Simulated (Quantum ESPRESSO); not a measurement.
## Computing U for Cr in NaCrO2

Wanted: U for Cr in NaCrO2 without fitting to experiment.

Calculated with Quantum ESPRESSO 7.5; functionals named at each step; plane waves, U on orthogonalised atomic orbitals unless named otherwise, collinear spin, no spin–orbit coupling.

### Step 1. The structure

Symmetry: R-3m, No. 166, trigonal system. Conventional cell: a = 2.991 Å, b = 2.991 Å, c = 15.762 Å, α = 90.00°, β = 90.00°, γ = 120.00°. Na has 6 O at 2.34 Å nearest. Nearest to Cr lie 6 O at 2.02 Å. Nearest to O lie 3 Cr at 2.02 Å and 3 Na at 2.34 Å. Farther neighbours and most contacts between anions are not listed.

The cell comes from a database of computed structures, and need not be the one that the compound takes in experiment.

### Step 2. Choosing the state

The response depends on the magnetic state, so a state is chosen first, with a typed U.

One start converged, under PBE with U = 3.32 eV on Cr d, ortho-atomic projectors, Quantum ESPRESSO with GBRV potentials.

The input, pw.in:

```
&control
  calculation = 'scf'
  prefix = 'pw'
  outdir = './tmp/'
  pseudo_dir = './pseudo/'
  verbosity = 'low'
/
&system
  ibrav = 0
  nat = 4
  ntyp = 3
  ecutwfc = 45
  ecutrho = 360
  nbnd = 28
  occupations = 'smearing'
  smearing = 'fd'
  degauss = 0.00367493
  nspin = 2
  starting_magnetization(1) = 0.2143
/
&electrons
  conv_thr = 1.0e-08
  electron_maxstep = 120
  mixing_beta = 0.3
  mixing_mode = 'plain'
/
ATOMIC_SPECIES
  Cr 51.9961 Cr.upf
  Na 22.9898 Na.upf
  O 15.9990 O.upf
CELL_PARAMETERS angstrom
  1.49540219 0.86337086 5.25411040
  -1.49540219 0.86337086 5.25411040
  0.00000000 -1.72674172 5.25411040
ATOMIC_POSITIONS crystal
  Cr 0.00000000 0.00000000 0.00000000
  Na 0.50000000 0.50000000 0.50000000
  O 0.26719628 0.26719628 0.26719628
  O 0.73280372 0.73280372 0.73280372
K_POINTS automatic
  8 8 8 0 0 0
HUBBARD {ortho-atomic}
U Cr-3d 3.32
```

Started as:

```
$ OMP_NUM_THREADS=1 mpirun -n 4 pw.x -nk 4 -in pw.in > pw.out
```

The log of the run:

```text
Program PWSCF v.7.5 starts
[...]
unit-cell volume          =     274.6644 (a.u.)^3
     number of atoms/cell      =            4
[...]
number of electrons       =        35.00
     number of Kohn-Sham states=           28
     kinetic-energy cutoff     =      45.0000  Ry
     charge density cutoff     =     360.0000  Ry
     scf convergence threshold =      1.0E-08
[...]
Exchange-correlation= SLA  PW   PBE  PBE
[...]
Hubbard projectors: ortho-atomic
     Hubbard parameters of DFT+U (Dudarev formulation) in eV:
[...]
atomic species   magnetization
[...]
12 Sym. Ops., with inversion, found
[...]
number of k points=    65  Fermi-Dirac smearing, width (Ry)=  0.0037
[...]
Number of occupied Hubbard levels =    3.4000
     Atomic wfc used for Hubbard projectors are orthogonalized
[...]
iteration #  1     ecut=    45.00 Ry     beta= 0.30
[...]
Number of occupied Hubbard levels =    3.7907
[...]
total energy              =    -335.45308733 Ry
     estimated scf accuracy    <       0.93887660 Ry
     total magnetization       =     3.00 Bohr mag/cell
     absolute magnetization    =     3.20 Bohr mag/cell
     iteration #  2     ecut=    45.00 Ry     beta= 0.30
[...]
total energy              =    -335.56547409 Ry
     estimated scf accuracy    <       0.13177714 Ry
[...]
atom   3 (R=0.150)  charge=  5.5829  magn= -0.0193
     atom   4 (R=0.150)  charge=  5.5829  magn= -0.0193
     End of self-consistent calculation
     =================== HUBBARD OCCUPATIONS ===================
     ------------------------ ATOM    1 ------------------------
     Tr[ns(  1)] (up, down, total) =   3.59427  0.56412  4.15839
     Atomic magnetic moment for atom   1 =   3.03015
     SPIN  1
     eigenvalues:
       0.308  0.308  0.992  0.993  0.993
     eigenvectors (columns):
       0.000  0.000  1.000  0.000 -0.000
      -0.783 -0.065  0.000  0.488  0.380
[...]
occupation matrix ns (before diag.):
[...]
SPIN  2
     eigenvalues:
[...]
eigenvectors (columns):
[...]
occupation matrix ns (before diag.):
[...]
-0.000  0.000 -0.068  0.115  0.000
      -0.000 -0.068 -0.000  0.000  0.115
     Number of occupied Hubbard levels =    4.1584
     Number of k-points >= 100: set verbosity='high' to print the bands.
     the Fermi energy is    10.6735 ev
!    total energy              =    -335.58318098 Ry
     estimated scf accuracy    <          4.8E-09 Ry
     smearing contrib. (-TS)   =      -0.00000000 Ry
     internal energy E=F+TS    =    -335.58318098 Ry
     The total energy is F=E-TS. E is the sum of the following terms:
     one-electron contribution =    -164.05108166 Ry
     hartree contribution      =      99.23254113 Ry
     xc contribution           =     -51.77897645 Ry
     ewald contribution        =    -219.09862803 Ry
     Hubbard energy            =       0.11296403 Ry
     total magnetization       =     3.00 Bohr mag/cell
     absolute magnetization    =     3.16 Bohr mag/cell
     convergence has been achieved in  12 iterations
=------------------------------------------------------------------------------=
   JOB DONE.
=------------------------------------------------------------------------------=
```

Run time: 57 s. Hardware: 4 MPI ranks of Arm Neoverse V2, shared host; peak memory 0.52 GiB.

Spin moment in the sphere by atom:

```csv
atom,spin moment in the sphere (μB)
Na1,0.00
Cr2,2.52
O3,-0.02
O4,-0.02
```

### Step 3. Reference state for the response (PBE, q = 0 alone, QE, GBRV)

The response needs a tightly converged ground state with the Hubbard machinery on and a vanishing or chosen U.

The potential files are GBRV's for PBE; pw.x takes the functional from them. The tables below number the atoms in the order of the source structure, while pw.in lists the atoms with a U first.

Changes to pw.in since step 2:

```diff
@@ -14,2 +14,3 @@
   nbnd = 28
+  force_symmorphic = .true.
   occupations = 'smearing'
@@ -18,6 +19,6 @@
   nspin = 2
-  starting_magnetization(1) = 0.2143
+  starting_magnetization(1) = 0.2000
 /
 &electrons
-  conv_thr = 1.0e-08
+  conv_thr = 1.0e-11
   electron_maxstep = 120
@@ -40,4 +41,4 @@
 K_POINTS automatic
-  8 8 8 0 0 0
+  7 7 7 0 0 0
 HUBBARD {ortho-atomic}
-U Cr-3d 3.32
+U Cr-3d 1e-08
```

The log of the run:

```text
[banner, memory and clock lines left out]
Program PWSCF v.7.5 starts
[...]
unit-cell volume          =     274.6644 (a.u.)^3
     number of atoms/cell      =            4
[...]
number of electrons       =        35.00
     number of Kohn-Sham states=           28
     kinetic-energy cutoff     =      45.0000  Ry
     charge density cutoff     =     360.0000  Ry
     scf convergence threshold =      1.0E-11
[...]
Exchange-correlation= SLA  PW   PBE  PBE
[...]
Hubbard projectors: ortho-atomic
     Hubbard parameters of DFT+U (Dudarev formulation) in eV:
[...]
atomic species   magnetization
[...]
12 Sym. Ops., with inversion, found
[...]
number of k points=    44  Fermi-Dirac smearing, width (Ry)=  0.0037
[...]
Number of occupied Hubbard levels =    3.4000
     Atomic wfc used for Hubbard projectors are orthogonalized
[...]
iteration #  1     ecut=    45.00 Ry     beta= 0.30
[...]
Number of occupied Hubbard levels =    3.8435
[...]
total energy              =    -335.57096273 Ry
     estimated scf accuracy    <       0.90627652 Ry
     total magnetization       =     3.00 Bohr mag/cell
     absolute magnetization    =     3.01 Bohr mag/cell
     iteration #  2     ecut=    45.00 Ry     beta= 0.30
[...]
total energy              =    -335.67101373 Ry
     estimated scf accuracy    <       0.19851613 Ry
[...]
k = 1.0567 0.6101-0.2506 (  1398 PWs)   bands (ev):
[...]
k = 1.0567 0.3050-0.2005 (  1409 PWs)   bands (ev):
[...]
k = 0.7925 0.4576-0.1504 (  1404 PWs)   bands (ev):
[...]
k =-0.0000-0.3050 0.3509 (  1396 PWs)   bands (ev):
[...]
k =-0.2642-0.1525 0.4010 (  1394 PWs)   bands (ev):
[...]
k =-0.2642 1.6777 0.1002 (  1401 PWs)   bands (ev):
[...]
k =-0.2642 1.3727 0.1504 (  1406 PWs)   bands (ev):
[...]
k = 1.3209 0.7626-0.2005 (  1391 PWs)   bands (ev):
[...]
k = 0.0000-0.0000 0.4511 (  1378 PWs)   bands (ev):
[...]
26.6797  27.1044  27.1044  29.7388
          k = 0.0000 1.8302 0.1504 (  1397 PWs)   bands (ev):
[...]
-8.5237  -7.6584   5.1922   5.2968   5.9756   7.2770   7.3725   7.8056
    12.4631  12.8144  13.3050  13.9600  14.5882  16.5270  17.9123  20.7150
    24.5537  26.9333  27.5291  27.9826
     the Fermi energy is    11.2807 ev
!    total energy              =    -335.70197135 Ry
     estimated scf accuracy    <          6.8E-12 Ry
     smearing contrib. (-TS)   =      -0.00000001 Ry
     internal energy E=F+TS    =    -335.70197135 Ry
     The total energy is F=E-TS. E is the sum of the following terms:
     one-electron contribution =    -164.25262417 Ry
     hartree contribution      =      99.41025628 Ry
     xc contribution           =     -51.76097543 Ry
     ewald contribution        =    -219.09862803 Ry
     Hubbard energy            =       0.00000000 Ry
     total magnetization       =     3.00 Bohr mag/cell
     absolute magnetization    =     3.06 Bohr mag/cell
     convergence has been achieved in  15 iterations
```

Run time: 48 s. Hardware: 4 MPI ranks; peak memory 0.49 GiB; 3.2 min of CPU time.

This step gave:

* magnetization: 3 μB
* final state: ferromagnetic
* largest moment: 2.44 μB

### Step 4. Reference state for the response, fixed occupations (PBE, q = 0 alone, QE, GBRV)

hp.x divides by the density of states at the Fermi energy when occupations are smeared, so a state with whole occupations is run again with fixed ones.

Changes to pw.in since step 3:

```diff
@@ -15,7 +15,5 @@
   force_symmorphic = .true.
-  occupations = 'smearing'
-  smearing = 'fd'
-  degauss = 0.00367493
+  occupations = 'fixed'
+  tot_magnetization = 3
   nspin = 2
-  starting_magnetization(1) = 0.2000
 /
@@ -26,2 +24,4 @@
   mixing_mode = 'plain'
+  startingpot = 'file'
+  startingwfc = 'file'
 /
```

The log of the run:

```text
[banner, memory and clock lines left out]
Program PWSCF v.7.5 starts
[...]
unit-cell volume          =     274.6644 (a.u.)^3
     number of atoms/cell      =            4
[...]
number of electrons       =        35.00 (up:  19.00, down:  16.00)
     number of Kohn-Sham states=           28
     kinetic-energy cutoff     =      45.0000  Ry
     charge density cutoff     =     360.0000  Ry
     scf convergence threshold =      1.0E-11
[...]
Exchange-correlation= SLA  PW   PBE  PBE
[...]
Hubbard projectors: ortho-atomic
     Hubbard parameters of DFT+U (Dudarev formulation) in eV:
[...]
atomic species   magnetization
[...]
12 Sym. Ops., with inversion, found
[...]
number of k points=    44
[...]
Number of occupied Hubbard levels =    4.2568
     Atomic wfc used for Hubbard projectors are orthogonalized
[...]
iteration #  1     ecut=    45.00 Ry     beta= 0.30
[...]
Number of occupied Hubbard levels =    4.2568
[...]
Magnetic moment per site  (integrated on atomic sphere of radius R)
     atom   1 (R=0.150)  charge= 11.0168  magn=  2.4399
     atom   2 (R=0.175)  charge=  8.0014  magn=  0.0000
     atom   3 (R=0.150)  charge=  5.5630  magn=  0.0183
     atom   4 (R=0.150)  charge=  5.5630  magn=  0.0183
     End of self-consistent calculation
     =================== HUBBARD OCCUPATIONS ===================
     ------------------------ ATOM    1 ------------------------
[...]
[... cut ...]
[...]
k = 0.0000-0.9151 0.1504 (  1395 PWs)   bands (ev):
[...]
k =-0.0000 1.2202-0.0501 (  1394 PWs)   bands (ev):
[...]
k =-0.2642 1.3727-0.0000 (  1401 PWs)   bands (ev):
[...]
k = 0.7925 0.4576-0.1504 (  1404 PWs)   bands (ev):
[...]
k =-0.0000-0.3050 0.3509 (  1396 PWs)   bands (ev):
[...]
k =-0.2642-0.1525 0.4010 (  1394 PWs)   bands (ev):
[...]
k =-0.2642 1.6777 0.1002 (  1401 PWs)   bands (ev):
[...]
k =-0.2642 1.3727 0.1504 (  1406 PWs)   bands (ev):
[...]
k = 1.3209 0.7626-0.2005 (  1391 PWs)   bands (ev):
[...]
k = 0.0000-0.0000 0.4511 (  1378 PWs)   bands (ev):
[...]
26.6797  27.1044  27.1044  29.7388
          k = 0.0000 1.8302 0.1504 (  1397 PWs)   bands (ev):
[...]
-8.5237  -7.6584   5.1922   5.2968   5.9756   7.2770   7.3725   7.8056
    12.4631  12.8144  13.3050  13.9600  14.5882  16.5270  17.9123  20.7150
    24.5537  26.9333  27.5291  27.9826
     highest occupied, lowest unoccupied level (ev):    10.5402   11.9542
!    total energy              =    -335.70197135 Ry
     estimated scf accuracy    <          4.0E-12 Ry
     The total energy is the sum of the following terms:
     one-electron contribution =    -164.25263877 Ry
     hartree contribution      =      99.41027285 Ry
     xc contribution           =     -51.76097741 Ry
     ewald contribution        =    -219.09862803 Ry
     Hubbard energy            =       0.00000000 Ry
     total magnetization       =     3.00 Bohr mag/cell
     absolute magnetization    =     3.06 Bohr mag/cell
     convergence has been achieved in   1 iterations
```

The job ended after 6.3 s (4 MPI ranks; peak memory 0.53 GiB; 25 s of CPU time).

Read from the output:

| Property | Result |
| --- | --- |
| magnetization | 3 μB |
| final state | ferromagnetic |
| largest moment | 2.44 μB |

### Step 5. PBE, q = 0 alone, QE, GBRV

The cheapest recipe shifts the site in the one cell. hp.x does this by perturbation theory on a saved ground state with a vanishing U.

The input, hp.in:

```
&inputhp
  prefix = 'pw'
  outdir = './tmp/'
  nq1 = 1, nq2 = 1, nq3 = 1
  conv_thr_chi = 1.0e-06
  iverbosity = 2
/
```

Started as:

```
$ OMP_NUM_THREADS=1 mpirun -n 4 hp.x -nk 4 -in hp.in > hp.out
```

The log of the run:

```text
[banner, memory and clock lines left out]
Program HP v.7.5 starts
[...]
Calculation of Hubbard parameters using the HP code based on DFPT
[...]
Exchange-correlation= PBE
[...]
unit-cell volume          =      274.6644 (a.u.)^3
     number of atoms/cell      =             4
[...]
Input Hubbard parameters (in eV):
[...]
The grid of q-points ( 1, 1, 1)  (  1 q-points ) :
[...]
Calculation for q #   1 = (   0.0000000   0.0000000   0.0000000 )
[...]
G cutoff =  996.0516  (  31715 G-vectors)     FFT grid: ( 64, 64, 64)
     G cutoff =  498.0258  (  11131 G-vectors)  smooth grid: ( 45, 45, 45)
[...]
Atomic wfc used for the projector on the Hubbard manifold are orthogonalized
[...]
atom #  1   q point #   1   iter #   1
      chi:   1  -0.2426227642
[...]
atom #  1   q point #   1   iter #   2
      chi:   1  -0.0175063195   residue:    0.2251164447
[...]
atom #  1   q point #   1   iter #   3
      chi:   1  -0.1013328020   residue:    0.0838264825
[...]
atom #  1   q point #   1   iter #   4
      chi:   1  -0.0980529436   residue:    0.0032798584
[...]
atom #  1   q point #   1   iter #   5
      chi:   1  -0.0975214068   residue:    0.0005315369
[...]
atom #  1   q point #   1   iter #   6
      chi:   1  -0.0975781443   residue:    0.0000567375
[...]
chi:   1  -0.0976741827   residue:    0.0000960385
[...]
atom #  1   q point #   1   iter #  11
      chi:   1  -0.0977065222   residue:    0.0000010037
[...]
atom #  1   q point #   1   iter #  12
      chi:   1  -0.0977047302   residue:    0.0000017920
[...]
atom #  1   q point #   1   iter #  13
      chi:   1  -0.0977054514   residue:    0.0000007212
[...]
CONVERGENCE HAS BEEN REACHED
[...]
q #   1 =  0.000000000   0.000000000   0.000000000
     Post-processing calculation of Hubbard parameters ...
[...]
```

Elapsed: 3.1 min, on 4 MPI ranks; peak memory 0.9 GiB; 12 min of CPU time.

Bare and screened response, and U:

```csv
site,electrons,χ₀ (1/eV),χ (1/eV),U (eV)
Cr (site 1 of hp.x),4.257,-0.2426,-0.09771,6.11
```

For Cr the on-site elements alone give 1/χ₀ − 1/χ = 6.11 eV, and the program reports 6.11 eV from the full matrices.

U on Cr is 6.11 eV. All images of the site are shifted together here, so the value is not converged.

The response is measured on a state that is ferromagnetic, 2.4 μB.

### Step 6. SCF at the computed U (PBE+U (6.11 eV, computed), QE, GBRV)

A last run at the computed value shows what it does to the state.

Changes to pw.in since step 4:

```diff
@@ -14,9 +14,10 @@
   nbnd = 28
-  force_symmorphic = .true.
-  occupations = 'fixed'
-  tot_magnetization = 3
+  occupations = 'smearing'
+  smearing = 'fd'
+  degauss = 0.00367493
   nspin = 2
+  starting_magnetization(1) = 0.2000
 /
 &electrons
-  conv_thr = 1.0e-11
+  conv_thr = 1.0e-08
   electron_maxstep = 120
@@ -24,4 +25,2 @@
   mixing_mode = 'plain'
-  startingpot = 'file'
-  startingwfc = 'file'
 /
@@ -43,2 +42,2 @@
 HUBBARD {ortho-atomic}
-U Cr-3d 1e-08
+U Cr-3d 6.11
```

Started as:

```
$ OMP_NUM_THREADS=1 mpirun -n 4 pw.x -nk 4 -in pw.in > pw.out
```

The log of the run:

```text
[banner, memory and clock lines left out]
Program PWSCF v.7.5 starts
[...]
unit-cell volume          =     274.6644 (a.u.)^3
     number of atoms/cell      =            4
[...]
number of electrons       =        35.00
     number of Kohn-Sham states=           28
     kinetic-energy cutoff     =      45.0000  Ry
     charge density cutoff     =     360.0000  Ry
[...]
The total energy is F=E-TS. E is the sum of the following terms:
     one-electron contribution =    -163.85626346 Ry
     hartree contribution      =      99.05773464 Ry
     xc contribution           =     -51.78721608 Ry
     ewald contribution        =    -219.09862803 Ry
     Hubbard energy            =       0.19255138 Ry
     total magnetization       =     3.00 Bohr mag/cell
     absolute magnetization    =     3.25 Bohr mag/cell
     convergence has been achieved in  13 iterations
[key lines of the parts left out:]
!    total energy              =    -335.49182156 Ry
the Fermi energy is    11.1858 ev
```

Run time: 41 s. Hardware: 4 MPI ranks; peak memory 0.62 GiB.

This step gave:

| Item | Value |
| --- | --- |
| magnetization | 3 μB |
| final state | ferromagnetic |
| largest moment | 2.577 μB |

### Step 7. Reference state for the response (PBE, q-mesh 2×2×2, QE, GBRV)

The response needs a tightly converged ground state with the Hubbard machinery on and a vanishing or chosen U.

Changes to pw.in since step 6:

```diff
@@ -14,2 +14,3 @@
   nbnd = 28
+  force_symmorphic = .true.
   occupations = 'smearing'
@@ -21,3 +22,3 @@
 &electrons
-  conv_thr = 1.0e-08
+  conv_thr = 1.0e-11
   electron_maxstep = 120
@@ -40,4 +41,4 @@
 K_POINTS automatic
-  7 7 7 0 0 0
+  8 8 8 0 0 0
 HUBBARD {ortho-atomic}
-U Cr-3d 6.11
+U Cr-3d 1e-08
```

The log of the run:

```text
[banner, memory and clock lines left out]
Program PWSCF v.7.5 starts
[...]
unit-cell volume          =     274.6644 (a.u.)^3
     number of atoms/cell      =            4
[...]
number of electrons       =        35.00
     number of Kohn-Sham states=           28
     kinetic-energy cutoff     =      45.0000  Ry
     charge density cutoff     =     360.0000  Ry
[...]
The total energy is F=E-TS. E is the sum of the following terms:
     one-electron contribution =    -164.25261754 Ry
     hartree contribution      =      99.41023162 Ry
     xc contribution           =     -51.76096064 Ry
     ewald contribution        =    -219.09862803 Ry
     Hubbard energy            =       0.00000000 Ry
     total magnetization       =     3.00 Bohr mag/cell
     absolute magnetization    =     3.06 Bohr mag/cell
     convergence has been achieved in  15 iterations
[key lines of the parts left out:]
!    total energy              =    -335.70197459 Ry
the Fermi energy is    11.2799 ev
```

The job ended after 72 s (4 MPI ranks; peak memory 0.66 GiB).

This step gave:

```yaml
magnetization: 3 μB
final_state: ferromagnetic
largest_moment: 2.44 μB
```

### Step 8. Reference state for the response, fixed occupations (PBE, q-mesh 2×2×2, QE, GBRV)

hp.x divides by the density of states at the Fermi energy when occupations are smeared, so a state with whole occupations is run again with fixed ones.

Changes to pw.in since step 7:

```diff
@@ -15,7 +15,5 @@
   force_symmorphic = .true.
-  occupations = 'smearing'
-  smearing = 'fd'
-  degauss = 0.00367493
+  occupations = 'fixed'
+  tot_magnetization = 3
   nspin = 2
-  starting_magnetization(1) = 0.2000
 /
@@ -26,2 +24,4 @@
   mixing_mode = 'plain'
+  startingpot = 'file'
+  startingwfc = 'file'
 /
```

The log of the run:

```text
[banner, memory and clock lines left out]
Program PWSCF v.7.5 starts
[...]
unit-cell volume          =     274.6644 (a.u.)^3
     number of atoms/cell      =            4
[...]
number of electrons       =        35.00 (up:  19.00, down:  16.00)
     number of Kohn-Sham states=           28
     kinetic-energy cutoff     =      45.0000  Ry
     charge density cutoff     =     360.0000  Ry
[...]
estimated scf accuracy    <          4.5E-12 Ry
     The total energy is the sum of the following terms:
     one-electron contribution =    -164.25263380 Ry
     hartree contribution      =      99.41025007 Ry
     xc contribution           =     -51.76096283 Ry
     ewald contribution        =    -219.09862803 Ry
     Hubbard energy            =       0.00000000 Ry
     total magnetization       =     3.00 Bohr mag/cell
     absolute magnetization    =     3.06 Bohr mag/cell
     convergence has been achieved in   1 iterations
[key lines of the parts left out:]
!    total energy              =    -335.70197459 Ry
```

It took 9.2 s on 4 MPI ranks; peak memory 0.51 GiB.

Numbers from this step:

```
magnetization  : 3 μB
final state    : ferromagnetic
largest moment : 2.44 μB
```

(Continued in part 2 of 2.)

[Logs and program files are shortened in this print: banners, set-up blocks, solver, clock and traceback lines can be left out without a mark of their own.]

[Logs are printed without paths, hosts, clocks, repeated set-up lines and the standing remarks that a program may print on its own settings, such as how far it seeks lower states.]

[Hosts, paths, dates, database ids (printed as entryN), source tags and the programs' standing remarks are cut or masked in the printed files.]

[Where a cell is said to come from a database of computed structures, the database is the Materials Project.]
